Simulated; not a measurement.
# ScF3 (Pm-3m):H_i (+1), local modes and isotope shifts

Aim: the vibrational modes that H_i brings to ScF3 (Pm-3m) at charge +1. Model: a cell of 48 host atoms with 1 H put in, relaxed beforehand.

Calculated with an electronic-structure code; plane-wave PAW DFT, LDA; finite-displacement force constants among the atoms nearest to a defect, the others at rest.

### 1. The structure

The cell holds 49 atoms: 12 Sc, 36 F and 1 H. Cell: a = 8.884 Å, b = 8.884 Å, c = 11.238 Å, α = 71.6°, β = 71.6°, γ = 66.4°. It derives from ScF3 (space group Pm-3m). Nearest the centre at fractional (0.500, 0.250, 0.500): F14 at 1.00 Å, Sc28 at 1.16 Å, H49 at 1.51 Å, F46 at 2.05 Å, F34 at 2.18 Å, F36 at 2.19 Å, F43 at 2.32 Å, Sc5 at 2.99 Å. The cell carries charge +1.

The cell's shortest repeat is 8.9 Å.

### 2. Vibrational modes, charge +1

Displacing only the atoms next to the defect is far cheaper than the whole cell and serves for modes that stay there; each atom costs up to six self-consistent solves.

The 5 atoms nearest to the defect's light atom are displaced in turn, the others stay at rest.

phon.qp1/input.yaml

```yaml
crystal:
  lattice:
    - [-2.80940476, 4.86603183, 6.88161697]
    - [5.61880952, 5.0e-08, 6.881617]
    - [5.61880952, 9.73206357, -7.0e-08]
  atoms:
    - { symbol: Sc, position: [-0.00459457958, 0.00146224251, 0.00053362072] }
    - { symbol: Sc, position: [0.00027057662, 0.33649336563, 0.16303253946] }
    - { symbol: Sc, position: [0.00501313296, 0.66414048692, 0.33294767896] }
    - { symbol: Sc, position: [0.49667559217, 0.1661768955, 0.08526523704] }
    - { symbol: Sc, position: [0.50028934265, 0.50083529271, 0.2494722462] }
    - { symbol: Sc, position: [0.50846088416, 0.82955344952, 0.41657385762] }
    - { symbol: F, position: [-0.00563296368, 0.16791246075, 0.08505313881] }
    - { symbol: F, position: [0.00136718878, 0.50159715965, 0.24824400834] }
    - { symbol: F, position: [0.00416125998, 0.83511250687, 0.41474548824] }
    - { symbol: F, position: [0.49902397042, 0.32957608989, 0.17307786783] }
    - { symbol: F, position: [0.50113546315, 0.65916512384, 0.3406772117] }
    - { symbol: F, position: [0.49603401425, 0.99981804142, 0.00147265638] }
    - { symbol: F, position: [0.49581733465, -0.00232506362, 0.25197129939] }
    - { symbol: F, position: [0.54905392565, 0.31036423683, 0.41517184666] }
    - { symbol: F, position: [0.4749086601, 0.67259168573, 0.09207194699] }
    - { symbol: F, position: [0.98932399915, 0.171904263, 0.33454342912] }
    - { symbol: F, position: [1.00622174851, 0.49977073777, -0.00481796619] }
    - { symbol: F, position: [1.01829651233, 0.82636039955, 0.1637091008] }
    - { symbol: F, position: [0.24758296542, 0.24535758234, 0.13168324767] }
    - { symbol: F, position: [0.25450131477, 0.55906229431, 0.31702689919] }
    - { symbol: F, position: [0.25558607828, 0.91477638138, 0.46455077927] }
    - { symbol: F, position: [0.74591872305, 0.08310417984, 0.04455774235] }
    - { symbol: F, position: [0.74853721287, 0.4255283753, 0.20358457172] }
    - { symbol: F, position: [0.75492531705, 0.76028374683, 0.36922506074] }
    - { symbol: Sc, position: [0.01316746769, -0.00263835936, 0.49631921689] }
    - { symbol: Sc, position: [-0.02357339132, 0.3409766493, 0.67020405339] }
    - { symbol: Sc, position: [-0.01269348563, 0.67346361585, 0.83215297305] }
    - { symbol: Sc, position: [0.46876861088, 0.16446544021, 0.60056968277] }
    - { symbol: Sc, position: [0.48301574536, 0.50514044476, 0.7538822701] }
    - { symbol: Sc, position: [0.49149874763, 0.83124038788, 0.92327409571] }
    - { symbol: F, position: [-0.01042690253, 0.16926116203, 0.5837349669] }
    - { symbol: F, position: [-0.01367616583, 0.50696869941, 0.7479701628] }
    - { symbol: F, position: [-0.00751049936, 0.83768436465, 0.91493437647] }
    - { symbol: F, position: [0.48501312344, 0.33553415627, 0.66640958567] }
    - { symbol: F, position: [0.48704711421, 0.66808530647, 0.83803939343] }
    - { symbol: F, position: [0.49868098941, 1.00441241061, 0.50118342125] }
    - { symbol: F, position: [0.5125128137, -0.00785021895, 0.75045102252] }
    - { symbol: F, position: [0.48103023972, 0.33812074129, 0.9204649539] }
    - { symbol: F, position: [0.50625926114, 0.66672018534, 0.5847405934] }
    - { symbol: F, position: [0.99325343501, 0.17084545822, 0.83384647592] }
    - { symbol: F, position: [0.97917919718, 0.50549988956, 0.50284206633] }
    - { symbol: F, position: [0.96631317952, 0.84900105607, 0.66667294846] }
    - { symbol: F, position: [0.23190357956, 0.25758783976, 0.61965545194] }
    - { symbol: F, position: [0.23650161163, 0.59763437474, 0.7768434448] }
    - { symbol: F, position: [0.24523423988, 0.93037460895, 0.94776510218] }
    - { symbol: F, position: [0.74329007763, 0.11196371044, 0.51634488506] }
    - { symbol: F, position: [0.73171654919, 0.40901142887, 0.71506587364] }
    - { symbol: F, position: [0.73950805354, 0.73906522056, 0.88757825853] }
    - { symbol: H, position: [0.68582210583, 0.21352373618, 0.44343102654] }
  host:
    repeats: [1, 1, 2]
    atoms:
      - { symbol: Sc, position: [0.0, 0.0, 0.0] }
      - { symbol: Sc, position: [0.0, 0.33333333, 0.33333333] }
      # ... 22 more atoms of the perfect host
total_charge: 1
basis:
  ecutwfc: 700
  xc_grid: 2
hamiltonian:
  xc: lda
kpoints:
  mp_grid: { grid: [1, 1, 1] }
scf:
  occupations: { method: fermi_dirac, width: 0.01 }
  max_iter: 80
output: {}
checkpoint:
  read: "../qp1.relax_smeared.run"
  write: "../phon.qp1.run"
  compress: false
  write_wavefunctions: false
  write_every: 100000
phonons:
  supercell: [1, 1, 1]
  displaced_sites: [13, 15, 27, 45, 48]
```

Run with:

```console
$ dft run input.yaml --threads 4 --pin off --max-ram 7536MiB --backend cpu --events-out ev --progress --plain --runs-dir out
```

Numbers of over 12 decimals in the logs are rounded to 6 here.

The log of the run:

```text
[... repeated set-up lines and file paths are left out, and long positions are rounded to six places ...]
Engine: dft, x86_64-unknown-linux-gnu
Pseudopotentials: kind: paw
Pseudopotential: Sc, paw, valence charge 11, recommended cutoff 420 eV (normal), Sc.paw
Pseudopotential: F, paw, valence charge 7, recommended cutoff 420 eV (normal), F.paw
Pseudopotential: H, paw, valence charge 1, recommended cutoff 420 eV (normal), H.paw
Functional definition: SPW92
  exchange = slater_x
  correlation = pw_c
Crystal: 49 atoms, lattice volume = 752.610 Å³
Basis set: ecut = 700 eV, 31623 PW (Γ), exchange–correlation on 160×160×200 points (8 copies of the dense FFT grid, shifted against one another)
Bands: 241, of which v1, the nominal top of the filled ones, is band 192 counted from 1 (191 counted from 0)
Symmetry: 1 space group operations
k-points: 1
Non-local potential: Sc, projectors of the file, l = 0: 3, l = 1: 2, l = 2: 3, l = 3: 1
Non-local potential: F, projectors of the file, l = 0: 2, l = 1: 2, l = 2: 1
Non-local potential: H, projectors of the file, l = 0: 2, l = 1: 1
PAW form: soft (Blöchl's): semilocal exchange-correlation on the pseudo side does not see the compensation charge
PAW frozen core: Sc, regenerated for the run's functional, and the local potential with it (the file was generated under x = pbe(κ = 0.804, μ = 0.219515), c = pbe(β = 0.066725))
PAW frozen core: F, regenerated for the run's functional, and the local potential with it (the file was generated under x = pbe(κ = 0.804, μ = 0.219515), c = pbe(β = 0.066725))
PAW one-centre angular grid: Sc, 590 points (default); XC on 64 Gauss nodes
PAW one-centre angular grid: F, 110 points (default); XC on 64 Gauss nodes
PAW one-centre angular grid: H, 110 points (default); XC on 64 Gauss nodes
Initial density: read from a saved state, or passed on in memory by an earlier SCF of this step, an earlier step, the calling program or the single point that the run made first
Stability of the state it starts from, as read at its close in the unpolarized treatment: not read negative (Ritz values of 1 − χ₀K, real part plus size of imaginary part, from 1.1 to 1.3, by its mixing steps under no symmetry)
Initial wavefunctions: those read from a saved state, or passed on in memory by an earlier step or the calling program
Functional: x = slater, c = lda
iter 1 solved again at ethr=5.90e-12 eV; its pass at ethr=3.10e-3 eV (dr2=2.27e-8 eV) is discarded
SCF iter   1: F=—  HF=-53752.388503 eV  |F-HF|=—  |Δ(HF+E_count)|=         —  Δρ=1.87e-6  dr2=2.26e-8  ethr=5.90e-12  ⟨swp⟩=3.0  Hψ=679  notcnv=0
preconditioner: auto → Resta (q_TF=auto, 2.439 Å⁻¹)  ε∞=3.2  [insulator: Δε(μ)=6.311 eV  Ē_g=17.260 eV  σ=0.010 eV  W_gap=1.00  n_scr=198 (ndim 8)  ℏωp=25.7 eV  f_vac=0.281  D(μ)=0.00/eV (n_scr^D=0)  ε∞_Penn≈3.2]
SCF iter   2: F=—  HF=-53752.388503 eV  |F-HF|=—  |Δ(HF+E_count)|=   2.29e-9  Δρ=6.67e-7  dr2=5.63e-9  ethr=5.89e-12  ⟨swp⟩=3.0  Hψ=360  notcnv=0
SCF iter   3: F=—  HF=-53752.388503 eV  |F-HF|=—  |Δ(HF+E_count)|=  4.51e-10  Δρ=3.59e-7  dr2=2.57e-9  ethr=1.47e-12  ⟨swp⟩=2.0  Hψ=365  notcnv=0
SCF iter   4: F=—  HF=-53752.388503 eV  |F-HF|=—  |Δ(HF+E_count)|=  7.64e-10  Δρ=2.12e-7  dr2=1.90e-10  ethr=1.00e-12  ⟨swp⟩=2.0  Hψ=336  notcnv=0
SCF iter   5: F=-53752.388503 eV  HF=-53752.388503 eV  |F-HF|=2.18e-11  |Δ(HF+E_count)|=  4.37e-11  Δρ=5.47e-8  dr2=1.02e-11  ethr=1.00e-12  ⟨swp⟩=5.0  Hψ=806  notcnv=0
SCF 1 converged in 5 iterations: F = -53752.388503 eV  dr2 = 1.02e-11
[...]
SCF 2 converged in 10 iterations: F = -53752.388437 eV  dr2 = 7.49e-13
[...]
SCF 3 converged in 4 iterations: F = -53752.388430 eV  dr2 = 2.60e-12
[...]
SCF 4 converged in 10 iterations: F = -53752.388428 eV  dr2 = 7.61e-13
[...]
SCF 5 converged in 4 iterations: F = -53752.388442 eV  dr2 = 2.49e-12
[...]
SCF 6 converged in 10 iterations: F = -53752.388439 eV  dr2 = 8.77e-13
[...]
SCF 7 converged in 4 iterations: F = -53752.388435 eV  dr2 = 3.17e-12
[...]
SCF 8 converged in 9 iterations: F = -53752.388484 eV  dr2 = 1.64e-12
[...]
SCF 9 converged in 4 iterations: F = -53752.388489 eV  dr2 = 2.01e-12
[...]
SCF 10 converged in 9 iterations: F = -53752.388450 eV  dr2 = 2.45e-12
[...]
SCF 11 converged in 4 iterations: F = -53752.388465 eV  dr2 = 3.59e-12
[...]
SCF 12 converged in 8 iterations: F = -53752.388496 eV  dr2 = 3.44e-12
[...]
SCF 13 converged in 4 iterations: F = -53752.388474 eV  dr2 = 2.06e-12
[...]
SCF 14 converged in 9 iterations: F = -53752.388495 eV  dr2 = 2.13e-12
[...]
SCF 27 converged in 4 iterations: F = -53752.388493 eV  dr2 = 8.62e-13
[...]
SCF 28 converged in 9 iterations: F = -53752.388479 eV  dr2 = 1.53e-12
[...]
SCF 29 converged in 4 iterations: F = -53752.388452 eV  dr2 = 4.07e-12
[...]
SCF 30 converged in 9 iterations: F = -53752.388469 eV  dr2 = 5.35e-12
[...]
SCF 31 converged in 4 iterations: F = -53752.388494 eV  dr2 = 1.95e-12
SCF converged after 5 iterations
Free energy (F): -53752.388503 eV
Harris-Foulkes:  -53752.388503 eV  (|F-HF|=2.18e-11)
Internal energy: -53752.388503 eV  (E = F + TS)
E sigma→0 (E₀):  -53752.388503 eV
Fermi energy:    2.784309 eV
--- Per-component energies (eV) ---
  E_band       = -4681.246190
  E_kinetic    = 10531.408641
  E_local      = -40047.561619  (includes V_loc(G=0)·N_el)
  E_nonlocal   = 3701.382117
  E_hartree    = 15053.863997
  E_xc         = -4053.773157
  E_vxc        = -5188.600385  (∫ρ·V_xc dr)
  E_paw        = -17652.516540  (= ΣΔE_a)
  E_vpaw       = -3785.607830  (= ΣTr[D̂ρ^β])
  E_aug_tail   = 0.005009  (compensation charges beyond the density's cutoff)
  E_ewald      = -21292.933087
  E_core_change = 7.736135  (= ΣΔE_core)
  E_smearing   = -0.000000  (= −TS)
  E_closure    = -0.000000  (closes the sum)
  E_deformation_potential = 10.973350  (in the stress; not in F)
  Σ components = -53752.388503   (vs F -53752.388503, Δ=0.00e0)
--- Forces (eV/Å), atoms counted from 1 ---
  atom   1  Sc     0.00153020     0.00358411    -0.00155345
  atom   2  Sc    -0.00138974    -0.00201278     0.00088178
  [... 2 atoms left out ...]
  atom   5  Sc    -0.00227204     0.00203516    -0.00285854
  [... 8 atoms left out ...]
  atom  14  F     -0.00114008    -0.00291313     0.00455389
  [... 5 atoms left out ...]
  atom  20  F      0.00278279    -0.00156446    -0.00080930
  [... 7 atoms left out ...]
  atom  28  Sc     0.00140740    -0.00290617     0.00079138
  [... 5 atoms left out ...]
  atom  34  F     -0.00079511    -0.00143661     0.00026208
  [... 1 atom left out ...]
  atom  36  F      0.00142056     0.00057875     0.00167386
  atom  37  F     -0.00083217     0.00109369     0.00082106
  [... 5 atoms left out ...]
  atom  43  F      0.00011943    -0.00016858     0.00016989
  [... 2 atoms left out ...]
  atom  46  F     -0.00570665     0.00629645     0.00386527
  [... 2 atoms left out ...]
  atom  49  H      0.00247783    -0.00262641    -0.00253523
  max |Σ_I F_I| component: 7.15e-7 eV/Å
--- Band table (eV) ---
  k-point 0: bands = ["-46.0779", "-45.6707", "-45.6672", "-45.5230", [... 233 left out ...] "8.8158", "8.9559", "9.0499", "9.0716"]
--- Phonons: 30 displaced members + reference (amplitude 0.0025 Å, Σ member SCF iterations 196) ---
  symmetry images taken by strict's conditions (phonons.symmetry_images: auto; settled by no image being taken that strict refuses)
  force constants formed among 5 of 49 sites (F 13, F 15, Sc 27, F 45, H 48); the other 44 at rest. The modes move the named sites alone.
  the frequencies, the zero-point energy and the sums are of the block with the acoustic sum rule laid on its rows. Row sums over every site: 1.3e-4 eV/Å² at the most
  transpose residual: 2.1e-4 eV/Å²
  largest component of a force at the reference: 6.3e-3 eV/Å on a named site, 5.6e-3 eV/Å on a site at rest
  frequencies among the named sites at Γ of the cell (cm⁻¹): 120.31 138.62 148.93 167.32 179.45 254.13 328.21 339.05 362.20 380.81 493.91 610.67 951.42 1245.09 1906.41
  unstable modes among the named sites: 0
  frequencies as built, with no sum rule (cm⁻¹): 120.31 138.62 148.93 167.32 179.45 254.13 328.21 339.05 362.20 380.81 493.91 610.67 951.41 1245.08 1906.40
  zero-point energy: 0.472785 eV/cell   skipped modes (ω ≤ 0): 0
  not written: the harmonic force-constant file, the file of eigenvectors (these modes' are written with the force constants), the density of states and the dispersion, which are of every site
```

Elapsed: 96 s, on 4 threads of Intel Xeon 6975P-C (Granite Rapids), shared host; peak memory 1.6 GiB; 5.9 min of CPU time.

Frequencies (cm⁻¹): 120, 139, 149, 167, 179, 254, 328, 339, 362, 381, 494, 611, 951, 1245, 1906.

The highest modes, neighbours within 0.3 cm⁻¹ together, with the atoms that hold the largest share of the mass-weighted motion:

| mode (cm⁻¹) | modes | mostly on | share |
| --- | --- | --- | --- |
| 1906 | 1 | H49 | 0.95 |
| 1245 | 1 | H49 | 0.97 |
| 951 | 1 | H49 | 0.95 |
| 611 | 1 | 2 F atoms | 0.96 |
| 494 | 1 | F16 | 0.97 |
| 381 | 1 | Sc28 | 0.74 |
| 362 | 1 | Sc28 | 0.99 |
| 339 | 1 | Sc28 | 0.89 |
| 328 | 1 | 2 F atoms | 0.90 |
| 254 | 1 | 3 F atoms | 0.71 |
| 179 | 1 | 3 F atoms | 0.99 |
| 167 | 1 | F16 | 0.92 |

Displacements in the mode at 1906 cm⁻¹, the longest set to 1:

| atom | x | y | z |
| --- | --- | --- | --- |
| H49 | 0.00 | 0.82 | -0.57 |
| F46 | 0.01 | -0.05 | 0.02 |

The same force constants with one atom's mass changed (harmonic; one of equivalent atoms and modes; a selection: the three modes with most weight on each atom were tried, and rows pass where the shift fits the atom's share). 0.113 u is the muon, whose zero-point motion makes the harmonic value poor.

| atom | mass (u) | new mass (u) | mode (cm⁻¹) | with the new mass (cm⁻¹) | old over new |
| --- | --- | --- | --- | --- | --- |
| H49 | 1.008 | 0.113 | 1906 | 5560 | 0.343 |
| H49 | 1.008 | 0.113 | 1245 | 3660 | 0.340 |
| H49 | 1.008 | 0.113 | 951 | 2780 | 0.342 |
| H49 | 1.008 | 2.014 | 1906 | 1384 | 1.377 |
| H49 | 1.008 | 2.014 | 1245 | 897 | 1.388 |
| H49 | 1.008 | 2.014 | 951 | 689 | 1.382 |
| H49 | 1.008 | 3.016 | 1906 | 1163 | 1.640 |
| H49 | 1.008 | 3.016 | 1245 | 749 | 1.663 |
| H49 | 1.008 | 3.016 | 951 | 576 | 1.652 |

### 3. Results

```json
{"atoms displaced": "5", "highest modes": "1906, 1245, 951, 611 cm⁻¹", "highest mode lies on": "H49, share 0.95"}
```

The highest mode among the displaced atoms lies at 1906 cm⁻¹, with a share of 0.95 on H49. More than 3 % above the host's highest zone-centre mode (690 cm⁻¹, from a linear-response run of the host's unit cell, which may be at another functional or a lower cutoff, so it is good to some per cent) lie 1906 cm⁻¹ (H49), 1245 cm⁻¹ (H49), 951 cm⁻¹ (H49). A mode above the host's spectrum can't spread into the crystal, and holding atoms can only lower the highest mode, so that one is local unless the host has higher modes off the zone centre. In the relaxed cell the nearest neighbours of H49 are F46 at 1.08 Å, F14 at 1.25 Å and Sc28 at 2.25 Å. Deuterium moves the 1906 cm⁻¹ mode to 1384 cm⁻¹, a ratio of 1.377 against √2 = 1.414 for a hydrogen on a fixed wall. These values are harmonic: anharmonicity lowers a free stretch of hydrogen by some per cent, and for hydrogen in a short hydrogen bond or a bridge it is much larger. Limits: harmonic modes at zero temperature, the far atoms held, one cell of 49 atoms sampled at the zone centre, and LDA's own bond lengths, which move frequencies by a few per cent.

[Logs are printed without paths, hosts, clocks, repeated set-up lines and the standing remarks that a program may print on its own settings, such as how far it seeks lower states.]

[Hosts, paths, dates, database ids (printed as entryN), source tags and the programs' standing remarks are cut or masked in the printed files.]

[For some hosts the program warned that the k-mesh of the response run may be too coarse for force constants and the static dielectric constant; such warnings are not shown here.]
